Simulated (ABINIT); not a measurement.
# BaH2 (P6_3/mmc): G0W0 in ABINIT against the wavefunction cutoff in GW, part 2 of 2

How does the gap of BaH2 (P6_3/mmc) converge in the wavefunction cutoff in GW?

ABINIT 10.8.3; PBEsol and many-body steps on it, plane waves. Known limits of the many-body steps: not at the basis limit; no spin-orbit coupling; coarse k mesh.

So far. Step 2 (Screening, 3×3×2 mesh, 133 bands, screening to 130.6 eV): Local fields lower ε∞ by 10 %. On a Γ-centred mesh this coarse the value itself is usually too large, while a short band sum pulls it down. Step 5 (16 Ha): The gap on the mesh goes from 1.47 eV to 2.99 eV, a correction of +1.52 eV.

## Step 6: Screening, 3×3×2 mesh, 133 bands, screening to 130.6 eV

This step: RPA screening on PBEsol, plane waves, norm-conserving pseudopotentials.

run.abi

```
acell 3*1.0 Angstrom
rprim 
  4.462025052349 0.000000000014 0.000000000000
  -2.231012526186 3.864227047650 0.000000000000
  0.000000000000 0.000000000000 6.055292590000
ntypat 2
znucl 56 1
natom 6
typat 1 1 2 2 2 2
xred 
  0.666666666667 0.333333333333 0.750000000000
  0.333333333333 0.666666666667 0.250000000000
  0.333333333333 0.666666666667 0.750000000000
  0.666666666667 0.333333333333 0.250000000000
  0.000000000000 0.000000000000 0.500000000000
  0.000000000000 0.000000000000 0.000000000000
pp_dirpath "pseudos"
pseudos "Ba.upf, H.upf"
ecut 32
ngkpt 3 3 2
nshiftk 1
shiftk 0 0 0
kptopt 1
chksymbreak 0
istwfk *1
occopt 1
irdwfk 1
optdriver 3
nband 133
ecuteps 4.8
inclvkb 2
awtr 1
symchi 1
ecutwfn 24
indata_prefix "in"
outdata_prefix "out"
tmpdata_prefix "tmp"
```

The run is started by

```sh
OMP_NUM_THREADS=1 mpirun -n 4 abinit run.abi > log
```

What it wrote:

```text
.Version 10.8.3 of ABINIT. v10.8.2 released Aug 2026.

 Symmetries : space group P6_3/m m c (#194); Bravais hP (primitive hexag.)
[... echo of the input left out ...]
== DATASET  1 ==================================================================
-   mpi_nproc: 4, omp_nthreads: 1 (-1 if OMP is not activated)

--- !DatasetInfo
iteration_state: {dtset: 1, }
dimensions: {natom: 6, nkpt: 6, mband: 133, nsppol: 1, nspinor: 1, nspden: 1, mpw: 3997, }
cutoff_energies: {ecut:  24.0, pawecutdg:  -1.0, }
[...]
--------------------------------------------------------------------------------
[... chi0 elements left out ...]
 For q-point:  0.000010 0.000020 0.000030
  dielectric constant =   5.8404
  dielectric constant without local fields =   6.5037

  Average fulfillment of the sum rule on Im[epsilon] for q-point    1 :     89.36  [%]
[... wings left out ...]
  q-point number  2        q = ( 0.333333, 0.000000, 0.000000) [r.l.u.]
--------------------------------------------------------------------------------
[... chi0 elements left out ...]
  Average fulfillment of the sum rule on Im[epsilon] for q-point    2 :     94.84  [%]

 [... 4 further q-points ...]
```

Wall time 31 s (4 MPI ranks of Intel Xeon Platinum 8259CL at 2.50GHz (Skylake/Cascade Lake), shared host); peak memory 0.85 GiB; 2 min of CPU time.

Numbers from this step:

```
ε∞ with local fields, on this mesh, along the program's q direction : 5.840
the same without local fields                                       : 6.504
plasma frequency                                                    : 17.80 eV
plane waves in the screening matrix                                 : 329
```

## Step 7: 24 Ha

This step: G0W0 on PBEsol, plane waves, norm-conserving pseudopotentials.

Changes to run.abi since step 6:

```diff
@@ -27,8 +27,17 @@
 irdwfk 1
-optdriver 3
+optdriver 4
 nband 133
+gwcalctyp 0
+ecutsigx 24
+symsigma 1
+nkptgw 2
+kptgw 
+  0.0000000000 0.0000000000 0.0000000000
+  0.3333333333 0.3333333333 0.5000000000
+bdgw 
+  11 14
+  11 14
 ecuteps 4.8
-inclvkb 2
-awtr 1
-symchi 1
+irdscr 1
+ppmodel 1
 ecutwfn 24
```

What it wrote:

```text
.Version 10.8.3 of ABINIT. v10.8.2 released Aug 2026.

 Symmetries : space group P6_3/m m c (#194); Bravais hP (primitive hexag.)
[... echo of the input left out ...]
== DATASET  1 ==================================================================
-   mpi_nproc: 4, omp_nthreads: 1 (-1 if OMP is not activated)

--- !DatasetInfo
iteration_state: {dtset: 1, }
dimensions: {natom: 6, nkpt: 6, mband: 133, nsppol: 1, nspinor: 1, nspden: 1, mpw: 3997, }
cutoff_energies: {ecut:  24.0, pawecutdg:  -1.0, }
[...]
Band     E0 <VxcDFT>   SigX SigC(E0)      Z dSigC/dE  Sig(E)    E-E0       E
[...]
13   5.605  -8.695  -4.279  -3.601   0.814  -0.228  -8.031   0.663   6.268
       14   5.605  -8.695  -4.279  -3.601   0.814  -0.228  -8.031   0.663   6.268

== END DATASET(S) ==============================================================
================================================================================

 -outvars: echo values of variables after computation  --------
           etotal      0.0000000000E+00
            nband         133
             nkpt           6
          spgroup         194
 [... the other variables as echoed above ...]

 Calculation completed.
```

Elapsed: 17 s, on 4 MPI ranks; peak memory 0.85 GiB.

Numbers from this step:

| Quantity | Value |
| --- | --- |
| G0W0 gap on the points computed | 2.996 eV |
| starting gap on the mesh | 1.473 eV |
| k of the valence top | 0, 0, 0 |
| k of the conduction bottom | 0.3333, 0.3333, 0.5 |
| least direct G0W0 gap on the computed points | 4.309 eV |

Against the run before, the gap moves by +0.002 eV.

## Step 8: Screening, 3×3×2 mesh, 133 bands, screening to 130.6 eV

This step: RPA screening on PBEsol, plane waves, norm-conserving pseudopotentials.

Changes to run.abi since step 7:

```diff
@@ -27,18 +27,8 @@
 irdwfk 1
-optdriver 4
+optdriver 3
 nband 133
-gwcalctyp 0
-ecutsigx 24
-symsigma 1
-nkptgw 2
-kptgw 
-  0.0000000000 0.0000000000 0.0000000000
-  0.3333333333 0.3333333333 0.5000000000
-bdgw 
-  11 14
-  11 14
 ecuteps 4.8
-irdscr 1
-ppmodel 1
-ecutwfn 24
+inclvkb 2
+awtr 1
+symchi 1
 indata_prefix "in"
```

What it wrote:

```text
.Version 10.8.3 of ABINIT. v10.8.2 released Aug 2026.

 Symmetries : space group P6_3/m m c (#194); Bravais hP (primitive hexag.)
[... echo of the input left out ...]
== DATASET  1 ==================================================================
-   mpi_nproc: 4, omp_nthreads: 1 (-1 if OMP is not activated)

--- !DatasetInfo
iteration_state: {dtset: 1, }
dimensions: {natom: 6, nkpt: 6, mband: 133, nsppol: 1, nspinor: 1, nspden: 1, mpw: 6126, }
cutoff_energies: {ecut:  32.0, pawecutdg:  -1.0, }
[...]
--------------------------------------------------------------------------------
[... chi0 elements left out ...]
 For q-point:  0.000010 0.000020 0.000030
  dielectric constant =   5.8404
  dielectric constant without local fields =   6.5037

  Average fulfillment of the sum rule on Im[epsilon] for q-point    1 :     89.36  [%]
[... wings left out ...]
  q-point number  2        q = ( 0.333333, 0.000000, 0.000000) [r.l.u.]
--------------------------------------------------------------------------------
[... chi0 elements left out ...]
  Average fulfillment of the sum rule on Im[epsilon] for q-point    2 :     94.84  [%]

 [... 4 further q-points ...]
```

Elapsed: 58 s, on 4 MPI ranks; peak memory 1.4 GiB; 3.8 min of CPU time.

Numbers from this step:

| Quantity | Value |
| --- | --- |
| ε∞ with local fields, on this mesh, along the program's q direction | 5.840 |
| the same without local fields | 6.504 |
| plasma frequency | 17.80 eV |
| plane waves in the screening matrix | 329 |

## Step 9: 32 Ha

This step: G0W0 on PBEsol, plane waves, norm-conserving pseudopotentials.

Changes to run.abi since step 8:

```diff
@@ -27,8 +27,17 @@
 irdwfk 1
-optdriver 3
+optdriver 4
 nband 133
+gwcalctyp 0
+ecutsigx 32
+symsigma 1
+nkptgw 2
+kptgw 
+  0.0000000000 0.0000000000 0.0000000000
+  0.3333333333 0.3333333333 0.5000000000
+bdgw 
+  11 14
+  11 14
 ecuteps 4.8
-inclvkb 2
-awtr 1
-symchi 1
+irdscr 1
+ppmodel 1
 indata_prefix "in"
```

What it wrote:

```text
.Version 10.8.3 of ABINIT. v10.8.2 released Aug 2026.

 Symmetries : space group P6_3/m m c (#194); Bravais hP (primitive hexag.)
[... echo of the input left out ...]
== DATASET  1 ==================================================================
-   mpi_nproc: 4, omp_nthreads: 1 (-1 if OMP is not activated)

--- !DatasetInfo
iteration_state: {dtset: 1, }
dimensions: {natom: 6, nkpt: 6, mband: 133, nsppol: 1, nspinor: 1, nspden: 1, mpw: 6126, }
cutoff_energies: {ecut:  32.0, pawecutdg:  -1.0, }
[...]
Band     E0 <VxcDFT>   SigX SigC(E0)      Z dSigC/dE  Sig(E)    E-E0       E
[...]
13   5.605  -8.695  -4.279  -3.601   0.814  -0.228  -8.031   0.663   6.268
       14   5.605  -8.695  -4.279  -3.601   0.814  -0.228  -8.031   0.663   6.268

== END DATASET(S) ==============================================================
================================================================================

 -outvars: echo values of variables after computation  --------
           etotal      0.0000000000E+00
            nband         133
             nkpt           6
          spgroup         194
 [... the other variables as echoed above ...]

 Calculation completed.
```

It took 27 s on 4 MPI ranks; peak memory 1.3 GiB; 1.8 min of CPU time.

This step gave:

| Quantity | Value |
| --- | --- |
| G0W0 gap on the points computed | 2.996 eV |
| starting gap on the mesh | 1.473 eV |
| k of the valence top | 0, 0, 0 |
| k of the conduction bottom | 0.3333, 0.3333, 0.5 |
| least direct G0W0 gap on the computed points | 4.309 eV |

Against the run before, the gap moves by +0.000 eV.

## Step 10: Side by side

Times are wall times on 4 MPI ranks of Intel Xeon Platinum 8259CL at 2.50GHz (Skylake/Cascade Lake), shared host, good to a factor of about two. A run's time includes the screening step that it read.

```csv
run,mesh,bands,screening cutoff (eV),DFT gap (eV),gap on the mesh (eV),direct (eV),ε∞ used,time
9.6 Ha,3×3×2,133,130.6,1.473,2.997,4.303,5.84,29 s
16 Ha,3×3×2,133,130.6,1.473,2.994,4.307,5.84,40 s
24 Ha,3×3×2,133,130.6,1.473,2.996,4.309,5.84,48 s
32 Ha,3×3×2,133,130.6,1.473,2.996,4.309,5.84,85 s
```

## Step 11: Results

| Quantity | Value |
| --- | --- |
| 9.6 Ha | 2.997 eV |
| 16 Ha | 2.994 eV |
| 24 Ha | 2.996 eV |
| 32 Ha | 2.996 eV |
| known limits | not at the basis limit; no spin-orbit coupling; coarse k mesh |

The setting moved: wavefunction cutoff in GW. From 9.6 Ha to 32 Ha the gap moves by −0.001 eV, for 3.0 times the time. It holds to 0.03 eV from 9.6 Ha on. Bands and screening cutoff are coupled, so a series along one setting does not show full convergence. The exchange cutoff follows the wavefunction cutoff here. Bands and cutoff are finite, so the gap is not at the basis limit. The miss can reach some tenths of an eV and take either sign; the mesh is an error of its own. In the G0W0 runs levels were corrected at 2 k points alone, so a gap called «on the mesh» is the least over those, and an edge elsewhere would be missed. The 3×3×2 mesh is coarse for this cell, which bears on the long-range parts of exchange and screening. The many-body steps are scalar-relativistic: spin-orbit coupling is not in them.

[Paths, hosts, dates, memory and timing lines, banners, echoed tables and standing remarks are left out of the program output.]

[Logs are printed without paths, hosts, clocks, repeated set-up lines and the standing remarks that a program may print on its own settings, such as how far it seeks lower states.]

[Runs of the session that timed out or met a known fault of the program may be left out.]

[Hosts, paths, dates, database ids (printed as entryN), source tags and the programs' standing remarks are cut or masked in the printed files.]

[G0W0 gaps are taken among the corrected bands and points alone; a level outside them can change the order at an edge.]

[Where the unnamed code stands beside ABINIT at settings called matched, ABINIT's density can come from a denser mesh and the files from another edition; pairs whose starting gaps differed by over 0.03 eV were left out, so agreement reads better than it is.]
